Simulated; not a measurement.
# V_Cs (+1) in a 40-atom cell of CsGeCl3 (R3m)

One charge state (+1) of a vacancy in CsGeCl3 (R3m), run in a cell of 40 host atoms with 1 Cs taken out.

Main program and level: unnamed code; plane-wave PAW DFT, PBEsol; relaxation and single points of a defect supercell at fixed charge in a uniform background.

This is a report of a sequence of runs, with most program output left out.

### Step 1. The structure

The cell holds 39 atoms: 8 Ge, 24 Cl and 7 Cs. Cell: a = 10.572 Å, b = 10.572 Å, c = 10.572 Å, α = 89.7°, β = 89.7°, γ = 89.7°. It derives from CsGeCl3 (space group R3m). Nearest the centre at fractional (0.498, 0.498, 0.498): Cl9 at 3.73 Å, Cl8 at 3.73 Å, Cl22 at 3.73 Å, Cl12 at 3.73 Å, Cl23 at 3.73 Å, Cl14 at 3.73 Å, Cl32 at 3.73 Å, Cl19 at 3.73 Å. The cell carries charge +1.

As a file:

```xyz
39
Lattice="7.4566 4.3051 6.1350 -7.4566 4.3051 6.1350 0.0000 -8.6102 6.1350" Properties=species:S:1:pos:R:3 pbc="T T T"
Ge    0.0000    0.0000    4.6722
Cl    0.0000   -2.0391    5.9905
Cl   -1.7659    1.0195    5.9905
Cl    1.7659    1.0195    5.9905
Cs    0.0000   -4.3051   12.2275
Ge    0.0000   -4.3051    7.7397
Cl    0.0000   -6.3442    9.0580
Cl   -1.7659   -3.2856    9.0580
Cl    1.7659   -3.2856    9.0580
Cs   -3.7283    2.1525   12.2275
Ge   -3.7283    2.1525    7.7397
Cl   -3.7283    0.1135    9.0580
Cl   -5.4942    3.1721    9.0580
Cl   -1.9624    3.1721    9.0580
Cs   -3.7283   -2.1525   15.2950
Ge   -3.7283   -2.1525   10.8071
Cl   -3.7283   -4.1916   12.1254
Cl   -5.4942   -1.1330   12.1254
Cl   -1.9624   -1.1330   12.1254
Cs    3.7283    2.1525   12.2275
Ge    3.7283    2.1525    7.7397
Cl    3.7283    0.1135    9.0580
Cl    1.9624    3.1721    9.0580
Cl    5.4942    3.1721    9.0580
Cs    3.7283   -2.1525   15.2950
Ge    3.7283   -2.1525   10.8071
Cl    3.7283   -4.1916   12.1254
Cl    1.9624   -1.1330   12.1254
Cl    5.4942   -1.1330   12.1254
Cs    0.0000    4.3051   15.2950
Ge    0.0000    4.3051   10.8071
Cl    0.0000    2.2660   12.1254
Cl   -1.7659    5.3246   12.1254
Cl    1.7659    5.3246   12.1254
Cs    0.0000    0.0000   18.3625
Ge    0.0000    0.0000   13.8746
Cl    0.0000   -2.0391   15.1929
Cl   -1.7659    1.0195   15.1929
Cl    1.7659    1.0195   15.1929
```

The host's dielectric constants go in as inputs: (5.05, 5.05, 4.92) for the electrons alone, (20.45, 20.45, 16.14) with the ions, computed on the host (DFPT, PBEsol).

The cell's shortest repeat is 10.6 Å.

The total moment is held at 2 μB.

### Step 2. Relaxing the atoms, PBEsol

Random displacements of about 0.05 Å break the site symmetry at the start, so that the relaxation can reach a distorted minimum if there is one. Forces are taken at one point at (¼, ¼, ¼). The cell holds 1 electron fewer than the neutral one, with a uniform background that keeps it neutral on the whole. The moment is locked at 2 μB to get this spin state; other moments, where tried, are runs of their own.

qp1_M2.relax/input.yaml

```yaml
crystal:
  lattice:
    - [3.72831768, 2.15254522, 3.06748203]
    - [-3.72831768, 2.15254522, 3.06748203]
    - [0.0, -4.30509043, 3.06748203]
  atoms:
    - { symbol: Cs, position: [0.99539205, 0.99539205, 0.99539205] }
    - { symbol: Ge, position: [0.50771041, 0.50771041, 0.50771041] }
    - { symbol: Cl, position: [0.4930849, 0.4930849, 0.96672776] }
    - { symbol: Cl, position: [0.4930849, 0.96672776, 0.4930849] }
    - { symbol: Cl, position: [0.96672776, 0.4930849, 0.4930849] }
  supercell: [2, 2, 2]
  defects: [{ vacancy: 0 }]
total_charge: 1
basis:
  ecutwfc: 420
  xc_grid: 2
hamiltonian:
  xc: pbesol
kpoints:
  mp_grid: { grid: [1, 1, 1], shift: [0.25, 0.25, 0.25] }
magnetization:
  spin_polarized: true
  initial_magnetization: 2
  spin_locking: { lock_magnetization: hard }
scf:
  occupations: { method: fixed }
  max_iter: 60
output:
  forces: true
  charged_corrections:
    epsilon: [5.05, 5.05, 4.92]
    static_epsilon: [20.45, 20.45, 16.14]
relax:
  f_tol: 0.02
  max_steps: 80
  random_displacement: { amplitude: 0.05, seed: 3123 }
checkpoint:
  write: "../qp1_M2.relax.run"
  compress: false
  write_wavefunctions: true
  write_every: 100000
```

Started as:

```sh
$ dft run input.yaml --threads 4 --pin off --max-ram 6594MiB --backend cpu --events-out ev --progress --plain --runs-dir out
```

The job ended after 3.6 min (4 threads of Arm Neoverse V2, shared host; peak memory 2.7 GiB).

Relaxation path:

```
step  energy less that of the first step (eV)  largest force component (eV/Å)
   1                                   0.0000                          0.8197
   2                                  -0.3271                          0.3428
   3                                  -0.4377                          0.1832
   4                                  -0.4627                          0.0712
   5                                  -0.4516                          0.1318
   6                                  -0.4703                          0.0311
   7                                  -0.4727                          0.0319
   8                                  -0.4744                          0.0239
   9                                  -0.4761                          0.0139
  10                                  -0.4770                          0.0245
  11                                  -0.4777                          0.0149
```

Relaxation step 5 was tried and not accepted.

The atoms that moved most (Å, from the sites as typed, ahead of the random displacement, the mean shift of all atoms taken out):

```
atom      dx      dy      dz  length
Cl14  -0.094   0.114   0.035   0.151
 Cl9   0.006  -0.146   0.019   0.147
 Cl2  -0.001   0.025  -0.136   0.139
 Ge6   0.008  -0.059   0.119   0.133
 Cl7  -0.014  -0.116  -0.060   0.132
 Cl3   0.008   0.003  -0.130   0.130
Ge31   0.020  -0.091   0.077   0.121
 Cl4   0.050   0.024  -0.105   0.119
```

The relaxed structure:

```xyz
39
Lattice="7.4566 4.3051 6.1350 -7.4566 4.3051 6.1350 0.0000 -8.6102 6.1350" Properties=species:S:1:pos:R:3 pbc="T T T"
Ge    0.0379    0.0407    4.7576
Cl   -0.0008   -2.0124    5.8521
Cl   -1.7580    1.0244    5.8590
Cl    1.8154    1.0458    5.8832
Cs   -0.0136   -4.2571   12.2473
Ge    0.0082   -4.3619    7.8565
Cl   -0.0145   -6.4586    8.9962
Cl   -1.7475   -3.3904    9.0708
Cl    1.7721   -3.4295    9.0747
Cs   -3.7320    2.1477   12.2319
Ge   -3.7206    2.1602    7.8523
Cl   -3.7685    0.1577    9.0926
Cl   -5.5597    3.1723    9.0134
Cl   -2.0563    3.2875    9.0906
Cs   -3.6979   -2.1388   15.2895
Ge   -3.7373   -2.1286   10.8930
Cl   -3.7673   -4.1822   12.0782
Cl   -5.5290   -1.1128   12.0795
Cl   -2.0269   -1.1769   12.1882
Cs    3.7816    2.1709   12.2567
Ge    3.6607    2.1392    7.8337
Cl    3.7741    0.1430    9.0494
Cl    1.9755    3.2650    9.0397
Cl    5.4811    3.1624    8.9803
Cs    3.7301   -2.1668   15.2646
Ge    3.7021   -2.1086   10.8932
Cl    3.7888   -4.1645   12.1000
Cl    1.9706   -1.1665   12.2068
Cl    5.4920   -1.0998   12.1019
Cs   -0.0082    4.3393   15.2676
Ge    0.0201    4.2155   10.8825
Cl   -0.0047    2.2253   12.1450
Cl   -1.7142    5.3218   12.0847
Cl    1.7621    5.2928   12.0796
Cs   -0.0146   -0.0329   18.3354
Ge    0.0413    0.0524   13.9126
Cl    0.0001   -1.9815   15.1362
Cl   -1.7398    1.0327   15.1253
Cl    1.7962    1.0463   15.1424
```

The largest force component ends at 0.0149 eV/Å, within the tolerance of 0.02 eV/Å. The energy fell by 0.48 eV, counted from the randomly displaced start.

Neighbours of the ideal centre at the end:

```
atom  distance (Å)
Cl32         3.723
Cl12         3.772
Cl22         3.778
Cl28         3.811
 Cl8         3.815
Cl23         3.818
Cl19         3.829
 Cl9         3.861
 Cl2         3.872
 Cl3         3.878
Cl14         3.878
 Cl4         3.889
```

### Step 3. Single point on the relaxed structure

This run also reports how far each state near the gap is spread, and the spin density at the nuclei.

qp1_M2.point/input.yaml

```yaml
crystal:
  checkpoint: "../qp1_M2.relax.run"
  host: checkpoint
total_charge: 1
basis:
  ecutwfc: 420
  xc_grid: 2
hamiltonian:
  xc: pbesol
kpoints:
  mp_grid: { grid: [1, 1, 1], shift: [0.25, 0.25, 0.25] }
magnetization:
  spin_polarized: true
  initial_magnetization: 2
  spin_locking: { lock_magnetization: hard }
scf:
  occupations: { method: fixed }
  max_iter: 60
output:
  forces: true
  eigenvalues: true
  charged_corrections:
    epsilon: [5.05, 5.05, 4.92]
    static_epsilon: [20.45, 20.45, 16.14]
    defect_position: [0.499202, 0.499202, 0.499202]
  eigenstates: { localisation: true }
  populations: true
  efg: {}
checkpoint:
  read: "../qp1_M2.relax.run"
  write: "../qp1_M2.point.run"
  compress: false
  write_wavefunctions: false
  write_every: 100000
```

Elapsed: 22 s, on 4 threads; peak memory 2.5 GiB.

States next to the filling edge at the first k-point, on the run's own zero (eigenstates.tsv). The participation number counts the atoms that a state is spread over, of 39; bands count from 0.

```
spin  band  energy (eV)  occupation  participation  largest share on  share
down   164        1.746        1.00           20.6              Cl12   0.10
down   165        2.340        1.00           24.4              Ge16   0.07
down   166        2.355        1.00           24.3              Ge31   0.07
down   167        2.529        1.00           24.3              Ge36   0.10
down   168        2.983        1.00           23.0              Ge31   0.08
down   169        3.007        1.00           16.8              Ge26   0.12
down   170        3.195        0.00           22.6               Ge1   0.09
down   171        3.604        0.00           24.5               Ge1   0.08
down   172        6.522        0.00           20.6              Ge26   0.09
down   173        6.527        0.00           20.5              Ge36   0.09
down   174        6.723        0.00           23.7               Ge1   0.08
  up   166        2.262        1.00           22.5              Ge26   0.09
  up   167        2.379        1.00           25.2              Ge36   0.09
  up   168        2.856        1.00           24.2              Ge31   0.07
  up   169        2.912        1.00           16.7              Ge26   0.12
  up   170        3.020        1.00           24.2               Ge1   0.08
  up   171        3.451        1.00           25.2               Ge1   0.07
  up   172        6.437        0.00           20.7              Ge36   0.09
  up   173        6.440        0.00           20.3              Ge36   0.09
  up   174        6.615        0.00           23.2               Ge1   0.09
  up   175        6.745        0.00           14.9               Ge6   0.14
  up   176        6.780        0.00           17.3              Ge36   0.12
```

Under PBEsol at one point at (¼, ¼, ¼), the highest filled state is spin up, spread over 25 of 39 atoms, and the lowest empty one, 0.26 eV below it, is spin down, spread over 23 of 39 atoms.

Löwdin populations of the atoms near the centre, and their excess over far atoms of the same element, which can also hold differences between inequivalent host sites (the log counts sites from 0):

```
atom  distance from the centre (Å)  electrons  excess
Cl32                          3.72      7.275  -0.048
Cl12                          3.77      7.306  -0.017
Cl22                          3.78      7.295  -0.029
Cl28                          3.81      7.299  -0.024
 Cl8                          3.82      7.303  -0.021
Cl23                          3.82      7.288  -0.035
Cl19                          3.83      7.301  -0.023
 Cl9                          3.86      7.302  -0.022
```

The largest moments in the atoms' spheres: Ge1 0.11, Ge36 0.09, Ge6 0.07, Ge31 0.06, Ge16 0.06, Ge21 0.06 μB.

Contact couplings A = (2/3) μ0 ge μB gN μN ρs / (2S h), for each element's most abundant magnetic isotope:

```
atom  isotope  distance from the centre (Å)  contact spin density (e/Å³)  A (MHz)
 Ge1     73Ge                          4.40                         17.1   -198.3
Ge36     73Ge                          4.75                         12.9   -149.8
 Ge6     73Ge                          4.55                         8.77   -101.6
Ge16     73Ge                          4.64                         8.63   -100.0
Ge31     73Ge                          4.55                         8.52    -98.8
Ge21     73Ge                          4.44                         8.30    -96.1
Ge11     73Ge                          4.50                         4.90    -56.7
Ge26     73Ge                          4.60                         4.79    -55.5
 Cl2     35Cl                          3.87                        0.332     10.8
Cl24     35Cl                          6.33                        0.320     10.4
```

### Step 4. Another attempt

The same state is set up once more, with less care.

qp1_M2.try0/input.yaml

```yaml
crystal:
  lattice:
    - [7.45663536, 4.30509043, 6.13496406]
    - [-7.45663536, 4.30509043, 6.13496406]
    - [0.0, -8.61018086, 6.13496406]
  atoms:
    - { symbol: Ge, position: [0.26261041, 0.25753397, 0.2553498] }
    - { symbol: Cl, position: [0.24000236, 0.2401138, 0.47377976] }
    - { symbol: Cl, position: [0.24011406, 0.47587855, 0.23902562] }
    - { symbol: Cl, position: [0.48187314, 0.23840828, 0.23868047] }
[... 3 atom lines left out ...]
    - { symbol: Cl, position: [0.24441352, 0.47876504, 0.7553588] }
    - { symbol: Cl, position: [0.47912239, 0.24146397, 0.75859514] }
[... 2 atom lines left out ...]
    - { symbol: Cl, position: [0.24743925, 0.75282925, 0.48182328] }
[... 1 atom line left out ...]
    - { symbol: Cl, position: [0.48331143, 0.75908218, 0.23937575] }
[... 4 atom lines left out ...]
    - { symbol: Cl, position: [0.48075267, 0.75257327, 0.75335149] }
[... 2 atom lines left out ...]
    - { symbol: Cl, position: [0.75028714, 0.24415402, 0.4806137] }
    - { symbol: Cl, position: [0.75002543, 0.48509197, 0.23835758] }
[... 4 atom lines left out ...]
    - { symbol: Cl, position: [0.75021389, 0.48594475, 0.7535564] }
[... 3 atom lines left out ...]
    - { symbol: Cl, position: [0.74571008, 0.74633915, 0.48757971] }
[... 6 atom lines left out ...]
    - { symbol: Cl, position: [0.98368897, 0.74279846, 0.74172238] }
  host:
    repeats: [2, 2, 2]
    atoms:
      - { symbol: Cs, position: [0.99539205, 0.99539205, 0.99539205] }
      - { symbol: Ge, position: [0.50771041, 0.50771041, 0.50771041] }
      - { symbol: Cl, position: [0.4930849, 0.4930849, 0.96672776] }
      - { symbol: Cl, position: [0.4930849, 0.96672776, 0.4930849] }
      - { symbol: Cl, position: [0.96672776, 0.4930849, 0.4930849] }
total_charge: 1
basis:
  ecutwfc: 30
  xc_grid: 2
hamiltonian:
  xc: pbesol
kpoints:
  mp_grid: { grid: [1, 1, 1], shift: [0.25, 0.25, 0.25] }
magnetization:
  spin_polarized: true
  initial_magnetization: 2
  spin_locking: { lock_magnetization: hard }
scf:
  occupations: { method: fixed }
  max_iter: 60
output:
  forces: true
  eigenvalues: true
  charged_corrections:
    epsilon: [5.05, 5.05, 4.92]
    static_epsilon: [20.45, 20.45, 16.14]
    defect_position: [0.499202, 0.499202, 0.499202]
```

The job ended after 5.9 s (4 threads; peak memory 0.44 GiB; 20 s of CPU time).

The run finished. A setting was moved off its sound value on purpose, so it serves as a test and not as the result.

The fault put into the input: a cutoff far too low.

What was changed: basis.ecutwfc = 30 (was 420).

From the caveats of place-levels on the PBEsol run of this state at one point at (¼, ¼, ¼), each cut to its opening words:

- charge +1 (2 μB): how wide its charge is, is not read beside other atoms or cores, and a band state would take no correction
- charge +1 (2 μB): its alignment with the host at atomic sites is doubtful: the mean over the far sites moves by +0.0600 eV from their farther parts to their nearer, more than [...]
- charge +1 (2 μB): the far atoms show a dipole or second moment of the defect's charge, for which the correction takes or leaves out 0.084 eV: further moments aren't read, and [...]
- charge +1 (2 μB): its sublattices stand up to 0.0922 Å off the host's, which by the two runs' forces adds about +0.01 eV to its energy against the host's, and moves the band [...]
- charge +1 (2 μB): its displacements don't fall off away from the defect: farther atoms stand 0.047 Å off the host's places
- charge +1 (2 μB): its moments are held at its close (magnetization.spin_locking), by a field of 0.128 eV a Bohr magneton, and its energy and levels are of the state that this [...]

### Step 5. Results

| Property | Result |
| --- | --- |
| charge | +1 |
| total moment | 2.00 μB, locked in the input |
| energy over the lowest state of this charge, uncorrected | 0.40 eV |
| energy gained in the first finished relaxation of this state as set up | 0.48 eV, from the randomly displaced start |
| largest displacement from the ideal sites | 0.15 Å |
| atoms nearest to the centre | Cl 3.72, Cl 3.77, Cl 3.78, Cl 3.81, Cl 3.82, Cl 3.82, Cl 3.83, Cl 3.86, Cl 3.87, Cl 3.88 Å |
| highest filled state at the first k-point | spin up, spread over 25 of 39 atoms |
| lowest empty state at the first k-point | 0.26 eV below it, spin down, spread over 23 of 39 atoms |
| largest moment in an atom's sphere | 0.11 μB on Ge1 |

What this shows: At charge +1 the cell relaxes by 0.48 eV from its start (a figure that depends in part on that start) in its first finished relaxation; after the last one (PBEsol) atoms stand up to 0.15 Å from the ideal sites; at the first k-point the highest filled state is spread over 25 of 39 atoms and the lowest empty one lies 0.26 eV below it. place-levels (PBEsol) holds charge +1 at 0 μB (lowest) and 2 μB (0.38 eV over the lowest), and puts (+1/0) at 0.00 eV (with band filling) (no change of the lowest state) above the valence top, with a gap of 1.20 eV. Another run of this charge, with another spin or start, lies 0.40 eV lower under PBEsol at one point at (¼, ¼, ¼), so this is not the ground state. The energy fell by 0.478 eV from the randomly displaced start; against the sites as typed, Cl14 ends farthest off, by 0.15 Å, once the mean shift is taken out. Under PBEsol the spin or a carrier reads as spread out; as far as it is, those hyperfine couplings shrink as the cell grows and aren't those of a centre alone. What this leaves open: one k-point off the zone centre stands for the whole zone; PBEsol makes the gap too small and tends to spread out bound carriers; spin–orbit coupling, which can matter with heavy atoms, is left out.

[Logs are printed without paths, hosts, clocks, repeated set-up lines and the standing remarks that a program may print on its own settings, such as how far it seeks lower states.]

[Hosts, paths, dates, database ids (printed as entryN), source tags and the programs' standing remarks are cut or masked in the printed files.]

[A defect's name tells the site on which it was built; relaxed atoms can leave that site.]

[For some hosts the program warned that the k-mesh of the response run may be too coarse for force constants and the static dielectric constant; such warnings are not shown here.]
